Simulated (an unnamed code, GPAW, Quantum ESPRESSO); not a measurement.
# Monolayer T-TaSe2: surface electronic structure, part 2 of 8

Aim: the bands that angle-resolved photoemission would see on monolayer T-TaSe2, and the vacuum level. The plain 1×1 cell leaves out the charge-density wave that the real sheet forms. Spin–orbit coupling is left out of the bands unless a step names it.

unnamed code, Quantum ESPRESSO 7.5 and GPAW 26.7.0; DFT, PBEsol, plane-wave PAW, default files, scalar-relativistic (the session's first sound run).

So far, work function, upper face (eV): step 3 (relaxation) 4.70.

### 4. Layer-resolved bands, DOS and potential

The main run: bands along the zone's path, the projected DOS and the planar potential.

input.yaml

```yaml
crystal:
  lattice:
    - [3.4929708956, 0.0, 0.0]
    - [-1.7464854478, 3.0250015303, 0.0]
    - [0.0, 0.0, 18.2696150586]
  atoms:
    - { symbol: Se, position: [0.6666666667, 0.3333333333, 0.5888495279] }
    - { symbol: Ta, position: [0.0, 0.0, 0.500003338], spin: -0.6 }
    - { symbol: Se, position: [0.3333333333, 0.6666666667, 0.4111571481] }
magnetization:
  spin_polarized: true
kpoints:
  mp_grid: { grid: [12, 12, 1] }
scf:
  occupations: { method: fermi_dirac, width: 0.05 }
  n_extra_bands: 8
hamiltonian:
  xc: pbesol
  pseudopotentials: { kind: paw }
output:
  forces: true
  write_potential: true
  volumetric_format: []
  efg: { contact_densities: true }
  dos:
    projected: true
    de: 0.05
    e_range: [-30, 12]
    method: { smearing: { sigma: 0.15, scheme: gaussian } }
  eigenstates:
    kpoints:
      - [0.33333333, 0.33333333, 0.0]
      - [0.31666667, 0.31666667, 0.0]
      - [0.3, 0.3, 0.0]
      - [0.28333333, 0.28333333, 0.0]
      - [0.26666667, 0.26666667, 0.0]
      - [0.25, 0.25, 0.0]
      # [... 40 more points ...]
      - [0.36666667, 0.26666667, 0.0]
      - [0.35, 0.3, 0.0]
    e_range: [-8.0, 4.0]
    unfold:
      supercell_matrix: [[1, 0, 0], [0, 1, 0], [0, 0, 1]]
      layers:
        axis: 3
        edges: [0.192214, 0.433369, 0.467162, 0.532845, 0.566633, 0.807792]
```

Started as:

```console
dft run input.yaml --threads 4 --pin off --max-ram 12288MiB --backend cpu --events-out ev --progress --plain --runs-dir out
```

Numbers of over 12 decimals in the logs are rounded to 6 here.

The program printed:

```text
[...]
Ta: output.efg is read without spin–orbit coupling, which moves field gradients at and beside such atoms by some per cent and up to a factor of two; PAW files take it under magnetization.noncollinear and magnetization.spin_orbit
[...]
Crystal: 3 atoms, lattice volume = 193.041 Å³
Basis set: ecut = 420 eV, 3763 PW (Γ), exchange–correlation on 48×48×250 points (8 copies of the dense FFT grid, shifted against one another)
Bands: 31, of which v1, the nominal top of the filled ones, is band 23 counted from 1 (22 counted from 0)
Symmetry: 12 space group operations
[...]
k-points: 19 of 144
[...]
Starting moments: Σ|m| = 0.6 μB on 1 of 3 sites
[...]
SCF iter  10: F=-20657.271384 eV  HF=-20657.271384 eV  |F-HF|=1.46e-11  |Δ(HF+E_count)|=   3.44e-9  Δρ=8.99e-8 (↑7.78e-8 ↓8.99e-8)  dr2=4.01e-11  dr2_m=7.33e-12  M=-0.000 μB ∫|m|=0.000 μB  ethr=3.51e-12  ⟨swp⟩=12.3  Hψ=7703  notcnv=0
SCF 1 converged in 10 iterations: F = -20657.271384 eV  dr2 = 4.01e-11
[...]
SCF converged after 10 iterations
Magnetization: -0.0000 μB (22.5000 up, 22.5000 down)
Absolute magnetization: 0.0000 μB (∫|ρ↑−ρ↓|, with the PAW one-centre terms)
[...]
Per-site moments (μB) at R_I (Å): [(-2.5978447590695147e-7, 1.067864), (-7.812059985514741e-7, 1.067864), (-2.5978447584561554e-7, 1.067864)]
Free energy (F): -20657.271384 eV
[...]
Internal energy: -20657.259179 eV  (E = F + TS)
E sigma→0 (E₀):  -20657.265281 eV
Entropy (-TS):   -0.012205 eV (-4.068 meV/atom)
Fermi energy:    0.896502 eV
[...]
--- Forces (eV/Å), atoms counted from 1 ---
  atom   1  Se    -0.00000000     0.00000000     0.05587775
  atom   2  Ta     0.00000000    -0.00000000     0.00000000
  atom   3  Se    -0.00000000    -0.00000000    -0.05587775
  max |Σ_I F_I| component: 3.47e-18 eV/Å
--- PAW observables at the nuclei: V_zz in 10²¹ V/m², potentials from the cell's mean, atoms counted from 1 ---
  atom   1  Se V_zz =    -3.869026   η = 0.0000   by run symmetry: allowed
            electrostatic potential = -4702.123198 V   contact ρ = 262400.212914 e/Å³   contact ρ_s (e/Å³): all electrons +0.000006, valence +0.000006
  atom   2  Ta V_zz =   -18.756068   η = 0.0000   by run symmetry: allowed
[...]
atom   3  Se V_zz =    -3.869026   η = 0.0000   by run symmetry: allowed
[...]
--- Band table (eV; the first three rows and the last of 38) ---
  k-point 0 ↑: bands = [... 19 lower, -1.5126, 0.7331, 0.7331, 1.0036, 1.0036, 1.1040, 4.7476, 4.9330, ... 4 higher]
  k-point 1 ↑: bands = [... 19 lower, -1.2123, -0.2729, 0.1696, 0.9889, 1.5685, 1.6000, 4.4117, 4.8753, ... 4 higher]
  k-point 2 ↑: bands = [... 19 lower, -1.6643, -0.9138, -0.3841, 0.7518, 2.0151, 2.1185, 3.8976, 4.8178, ... 4 higher]
  k-point 18 ↓: bands = [... 19 lower, -2.4589, -2.4589, -2.4420, 2.1166, 2.3867, 2.3867, 4.8890, 4.8890, ... 4 higher]
```

The job ended after 11 s (4 threads of Arm Neoverse V1, shared host; peak memory 0.69 GiB; 40 s of CPU time).

Numbers from this step:

| Quantity | Value |
| --- | --- |
| free energy | -20657.2714 eV |
| energy at zero smearing | -20657.2653 eV |
| zero of energy | Fermi level |
| share of occupied states in no projected shell | 0.0102 of the occupied states in the window |
| DOS at the Fermi level | 1.529 states/eV/cell |

A(k,E), total, spin up over k along the path and E. Zero: Fermi level.

Ten even steps from '0' (0.0 eV⁻¹) to '9' (5.8 eV⁻¹), each cell a mean:
```
031000210000000000045332234620
720000013000000025620000000047
346332123420002641000000000023
000343110154145000000000000210
000001333336973200000000002100
000000000003740132000000020000
000000000023023100232100300000
000000000330002220001222000000
000000233210001335333332100000
000013113532023301320000200000
000310133001210020013332342000
132004521221212244321000012231
866662022124443002012333334678
002431210220001301202333333200
022003223100000032231000000120
542335520000000000233333333345
321231022000000013330000000013
012100001221012310012000000220
000000000002320000000220133000
000000000000000000000012200000
000000000000000000000000000000
000000000000000000000000000000
```
Columns: k along the path (Å⁻¹) from 0 to 2.84; rows upwards: E (eV) from -7.7 to 2.13.

A(k,E), total, spin dn over k along the path and E. Zero: Fermi level.

Ten even steps from '0' (0.0 eV⁻¹) to '9' (5.8 eV⁻¹), each cell a mean:
```
031000210000000000045332234620
720000013000000025620000000047
346332123420002641000000000023
000343110154145000000000000210
000001333336973200000000002100
000000000003740132000000020000
000000000023023100232100300000
000000000330002220001222000000
000000233210001335333332100000
000013113532023301320000200000
000310133001210020013332342000
132004521221212244321000012231
866662022124443002012333334678
002431210220001301202333333200
022003223100000032231000000120
542335520000000000233333333345
321231022000000013330000000013
012100001221012310012000000220
000000000002320000000220133000
000000000000000000000012200000
000000000000000000000000000000
000000000000000000000000000000
```
Columns: k along the path (Å⁻¹) from 0 to 2.84; rows upwards: E (eV) from -7.7 to 2.13.

A(k,E), top over k along the path and E. Zero: Fermi level.

Values in eV⁻¹, 12 rows by 16 columns, each cell a mean:
```
0.47 0.07 0.03 0.21 0.26 0.03 0.02 0.02 0.09 0.57 0.53 0.14 0.03 0.07 0.29 0.57
0.32 0.67 0.62 0.46 0.67 0.80 0.14 0.54 0.78 0.18 0.02 0.01 0.01 0.01 0.10 0.25
0.01 0.02 0.15 0.29 0.33 0.46 1.65 0.78 0.33 0.08 0.02 0.01 0.01 0.15 0.30 0.01
0.01 0.01 0.02 0.03 0.04 0.53 0.77 0.90 0.29 0.31 0.34 0.35 0.33 0.32 0.01 0.01
0.01 0.02 0.07 0.65 0.85 0.84 0.05 0.33 1.08 1.14 0.75 0.78 0.77 0.08 0.02 0.01
0.05 0.39 0.75 0.47 0.96 0.60 0.70 0.63 0.57 0.35 0.78 0.68 0.61 1.02 0.31 0.05
1.78 1.20 1.14 0.92 0.60 0.49 0.68 0.59 0.55 0.82 0.52 0.59 0.62 0.78 1.40 1.91
0.23 1.19 0.74 0.64 0.41 0.34 0.04 0.19 0.46 0.51 0.62 0.58 0.60 0.64 0.82 0.21
1.26 0.59 0.94 1.00 0.31 0.02 0.01 0.02 0.06 0.71 0.79 0.74 0.75 0.78 0.69 1.24
0.55 0.64 0.32 0.05 0.39 0.49 0.47 0.48 0.51 0.25 0.47 0.28 0.04 0.06 0.49 0.56
0.02 0.02 0.01 0.01 0.01 0.03 0.08 0.05 0.02 0.01 0.02 0.32 0.62 0.58 0.15 0.02
0.01 0.01 0.01 0.00 0.00 0.01 0.01 0.01 0.00 0.00 0.01 0.01 0.02 0.01 0.01 0.01
```
Columns: k along the path (Å⁻¹) from 0 to 2.84; rows upwards: E (eV) from -7.7 to 2.13.

A(k,E), middle over k along the path and E. Zero: Fermi level.

Ten even steps from '_' (0.0 eV⁻¹) to '@' (5.1 eV⁻¹), each cell a mean:
```
__==::______--::____________________..**%%**++++++**##@@--__
%%--__________..--______________::++**--________________**@@
==++##==--::..::--==..______..++--______________________--==
______--==--....__..==--__--==________________________::..__
__________..----------++@@**::::____________________::..____
______________________......__..::::______________::________
____________________....____..______::::::..____::__________
__________________....________....________..::::____________
________________________________..::......__________________
________________......________..____________________________
______..______....______________________..............______
__....____..::....::::......::::::::....______________....__
--------::______..__::======::__________..............::--==
______..::________....______..::________..::::::::::::..____
__________......::______________::......____________________
::......::--==..____________________..........________....::
________..____::::______________..----::__________________..
________________..::::..__..::--..______..__________________
______________________..::::______________....____....______
______________________________________________..____________
____________________________________________________________
____________________________________________________________
```
Columns: k along the path (Å⁻¹) from 0 to 2.84; rows upwards: E (eV) from -7.7 to 2.13.

Peaks of A(k,E) at the labelled points: for each region the eleven nearest the zero at most, each over 6 % of that point's highest, and the highest may be left out; weight and spread sum the levels within three half widths or 0.3 eV, so near peaks share levels. Peaks of the spectral function, the first 40 of 55 rows:

```csv
point,weight on,E (eV),A (1/eV),weight near the peak,rms spread of levels (eV)
K,total,-5.26,13.3,2,0
K,total,-4.94,25.6,4,0
K,total,-3.36,36.03,6,0.008
K,total,1.22,13.59,6,0.127
K,total,1.5,24.93,6,0.127
K,top,-5.26,4.021,0.609,0
K,top,-4.94,6.659,1.038,0
K,top,-3.34,10.74,1.773,0.008
K,top,1.22,0.667,0.671,0.09
K,top,1.5,3.616,0.671,0.09
K,middle,-5.26,1.209,0.172,0
K,middle,-4.94,4.604,0.723,0
K,middle,-3.36,8.018,1.281,0.004
K,middle,1.22,8.378,3.343,0.131
K,middle,1.48,13.11,3.343,0.131
Γ,total,-6.02,12.74,2,0
Γ,total,-3.26,24.8,4,0
Γ,total,-2.4,12.44,2,0
Γ,total,-0.16,26.45,8,0.135
Γ,total,0.1,28.13,10,0.153
Γ,total,0.2,18.65,6,0.047
Γ,top,-6.02,2.892,0.454,0
Γ,top,-3.26,3.805,0.612,0
Γ,top,-2.4,3.788,0.612,0
Γ,top,-0.16,9.468,1.711,0.093
Γ,top,0.12,2.289,2.103,0.155
Γ,top,0.2,2.948,0.624,0.049
Γ,middle,-6.02,5.085,0.798,0
Γ,middle,-3.26,10.14,1.637,0
Γ,middle,-2.4,1.357,0.213,0
Γ,middle,-0.16,1.417,2.346,0.064
Γ,middle,0.1,14.41,2.876,0.073
M,total,-6.46,12.73,2,0
M,total,-4.74,12.64,2,0
M,total,-4.02,12.9,2,0
M,total,-3.4,12.84,2,0
M,total,-2.64,12.8,2,0
M,total,-1.58,12.87,2,0
M,total,-1.08,12.8,2,0
M,total,2.1,12.85,2,0
```

The DOS has structure finer than the step of the table below, so its rows give means over 1 eV, whole bins alone (the curve runs from -16.5 to 4.88 eV). Peaks (eV: height): total -13.2: 4.97, -4.8: 4.73, -3.4: 4.56, 4.6: 3.13; Se 4p -4.8: 3.55, -3.5: 2.94, -2.6: 2.36, 4.0: 1.08; Ta 5d 0.2: 1.55, 1.6: 2.01, 2.0: 2.44, 2.4: 2.38; Se 4s -13.2: 4.11; Ta 6s -5.7: 0.237, -5.2: 0.229, 2.4: 0.197, 4.4: 0.367.

* holds the states left over by the projection beside any projected weight of its own. Table of DOS by E, zero at the Fermi level; means over each step; values in states/eV/cell:

```
E (eV)    total    Se 4p    Ta 5d    Se 4s    Ta 6s   Ta 6p*
   -16        0        0        0        0        0        0
   -15    0.103  0.00193   4.4e-5   0.0659   0.0345   1.4e-4
   -14    0.881   0.0255   0.0235    0.658    0.168  0.00500
   -13     3.02   0.0434    0.304     2.58   0.0663   0.0189
   -12  0.00134   1.7e-5   4.4e-5  0.00125   4.0e-6   1.2e-5
   -11        0        0        0        0        0        0
   -10        0        0        0        0        0        0
    -9        0        0        0        0        0        0
    -8        0        0        0        0        0        0
    -7   0.0242   0.0141  0.00586   2.3e-4  0.00374   2.3e-4
    -6     1.17    0.686    0.264   0.0484    0.156   0.0128
    -5     2.46     1.69    0.509   0.0840    0.120   0.0499
    -4     2.71     1.74    0.820   0.0710   0.0308   0.0445
    -3     3.08     2.08    0.856   0.0650   0.0217   0.0538
    -2     2.12     1.72    0.304   0.0343   0.0127   0.0439
    -1    0.788    0.376    0.380   0.0103  0.00669   0.0149
     0     1.41    0.397    0.962   0.0104  0.00821   0.0322
     1     1.73    0.590     1.08  0.00374   0.0167   0.0433
     2     2.33    0.344     1.86  0.00459   0.0814   0.0418
     3     1.48    0.429    0.827   0.0535   0.0228    0.151
     4     2.25    0.763    0.897   0.0650    0.148    0.377
```

Sums over each group's atoms; a table of it gives point samples, which can step over narrow peaks. DOS of the group against E, zero at the Fermi level; values in states/eV:

```csv
E (eV),layer 2: Ta 5d,layer 1: Se 4p,layer 3: Se 4p,layer 1: Se 4s,layer 3: Se 4s,layer 2: Ta 6s
-16,0,0,0,0,0,0
-15,0,8.3e-5,8.3e-5,0.00334,0.00334,0.00369
-14,0.00731,0.0122,0.0122,0.257,0.257,0.171
-13,0.402,0.0249,0.0249,1.68,1.68,0.0571
-12,0,0,0,0,0,0
-11,0,0,0,0,0,0
-10,0,0,0,0,0,0
-9,0,0,0,0,0,0
-8,0,0,0,0,0,0
-7,2.7e-5,3.2e-5,3.2e-5,0,0,1.7e-5
-6,0.257,0.324,0.324,0.0227,0.0227,0.146
-5,0.562,0.921,0.921,0.0427,0.0427,0.107
-4,0.900,0.931,0.931,0.0445,0.0445,0.0344
-3,0.862,0.873,0.873,0.0249,0.0249,0.0168
-2,0.311,0.851,0.851,0.0174,0.0174,0.0116
-1,0.403,0.123,0.123,0.00795,0.00795,0.0103
0,1.13,0.195,0.195,0.00657,0.00657,0.0102
1,1.20,0.378,0.378,0.00244,0.00244,0.0140
2,2.02,0.159,0.159,0.00237,0.00237,0.0654
3,0.769,0.228,0.228,0.0318,0.0318,0.00904
4,1.04,0.448,0.448,0.0384,0.0384,0.118
```

This run's widths, added to any smearing of the DOS itself: Gaussian 0.3 eV, Lorentzian 0.2 eV plus 0.03 an eV of depth. The intensity by binding energy, zero at the Fermi level; values in % of the maximum within 13 eV:

```
binding energy (eV)  21.2 eV  40.8 eV  900 eV  1486.7 eV  5414.7 eV
                 -1     1.52     1.74    1.56       1.60      0.984
                  0     20.4     31.3    19.7       21.6       13.4
                  1     24.5     31.0    24.1       25.2       15.2
                  2     56.7     39.3    56.8       53.7       29.1
                  3     78.6     73.8    78.4       77.5       44.2
                  4     75.5     72.8    76.1       75.7       44.0
                  5     62.6     52.0    64.7       63.0       37.0
                  6     27.2     24.6    29.3       29.0       18.4
                  7     3.68     3.42    4.20       4.18       2.75
                  8     1.32     1.33    1.88       1.89       1.42
                  9    0.747    0.907    1.56       1.59       1.39
                 10    0.493    0.852    1.86       1.94       1.92
                 11    0.353     1.19    3.25       3.42       3.66
                 12        -     3.36    10.7       11.3       12.5
                 13        -     28.1    88.1       93.4        105
                 14        -     8.80    33.9       35.8       41.0
                 15        -     1.89    7.53       7.96       9.15
                 16        -    0.701    2.31       2.44       2.72
```

Maxima picked by a test of local sharpness, so broad peaks and shoulders can be missing; peaks within 0.45 eV of a curve's cut are left out. Valence peaks, by row:

```
photon energy (eV)  binding energy (eV)  height (% of the maximum within 13 eV)  main shell  its share (%)
              21.2                  4.8                                    72.4       Se 4p          71.98
              21.2                  3.4                                     100       Se 4p          60.97
              21.2                 2.35                                   66.72       Se 4p          78.45
              21.2                 0.35                                   35.18       Ta 5d          67.87
              40.8                 13.2                                   31.12       Ta 5d          56.41
              40.8                  4.8                                   59.17       Ta 5d          68.11
              40.8                  3.4                                     100       Ta 5d          77.93
              40.8                  2.3                                   47.41       Ta 5d          60.53
              40.8                 0.35                                   51.95       Ta 5d          92.11
               900                 13.2                                    95.8       Se 4s          89.61
               900                  4.8                                    73.3       Se 4p          70.05
               900                  3.4                                     100       Se 4p          60.06
               900                  2.4                                   67.35       Se 4p          76.82
               900                 0.35                                   33.86       Ta 5d          65.25
              1487                 13.2                                   101.6       Se 4s           88.7
              1487                  4.8                                   71.04       Se 4p          63.69
              1487                  3.4                                     100       Se 4p          52.93
              1487                 2.35                                   63.89       Se 4p          71.13
              1487                 0.35                                   36.83       Ta 5d          71.46
              5415                 13.2                                   113.7       Se 4s          92.92
              5415                  4.8                                   40.49       Se 4p          53.12
              5415                  3.4                                   57.96       Ta 5d          47.75
              5415                 0.35                                   22.59       Ta 5d          75.24
```

From the Fermi level. The planar mean, electrostatic potential by z:

z (Å), planar mean, electrostatic potential (eV) and a bar from the least value:
```
      0.0        4.7 ##############################
      0.5        4.7 ##############################
      1.0        4.7 ##############################
      1.5        4.7 ##############################
      2.0        4.7 ##############################
      2.5        4.7 ##############################
      3.0        4.7 ##############################
      3.5        4.7 ##############################
      4.0        4.7 ##############################
      4.5        4.7 ##############################
      5.0        4.7 ##############################
      5.5        4.6 ##############################
      6.0        4.2 #############################
      6.5        2.3 ##########################
      7.0       -2.6 ###################
      7.5       -4.2 ################
      8.0       -5.5 ##############
      8.5       -7.9 ##########
      9.0      -14.5 
      9.5      -11.8 ####
     10.0       -6.4 #############
     10.5       -4.8 ###############
     11.0       -3.7 #################
     11.5       -0.5 ######################
     12.0        3.6 ############################
     12.5        4.5 ##############################
     13.0        4.6 ##############################
     13.5        4.7 ##############################
     14.0        4.7 ##############################
     14.5        4.7 ##############################
     15.0        4.7 ##############################
     15.5        4.7 ##############################
     16.0        4.7 ##############################
     16.5        4.7 ##############################
     17.0        4.7 ##############################
     17.5        4.7 ##############################
     18.0        4.7 ##############################
```

[end of part 2 of 8]

[Logs are printed without paths, hosts, clocks, repeated set-up lines and the standing remarks that a program may print on its own settings, such as how far it seeks lower states.]

[Hosts, paths, dates, database ids (printed as entryN), source tags and the programs' standing remarks are cut or masked in the printed files.]

[Maps of the electrostatic potential energy from the unnamed code leave out the sawtooth potential of an applied field or a dipole correction, so their vacuum need not be flat; work functions include it.]
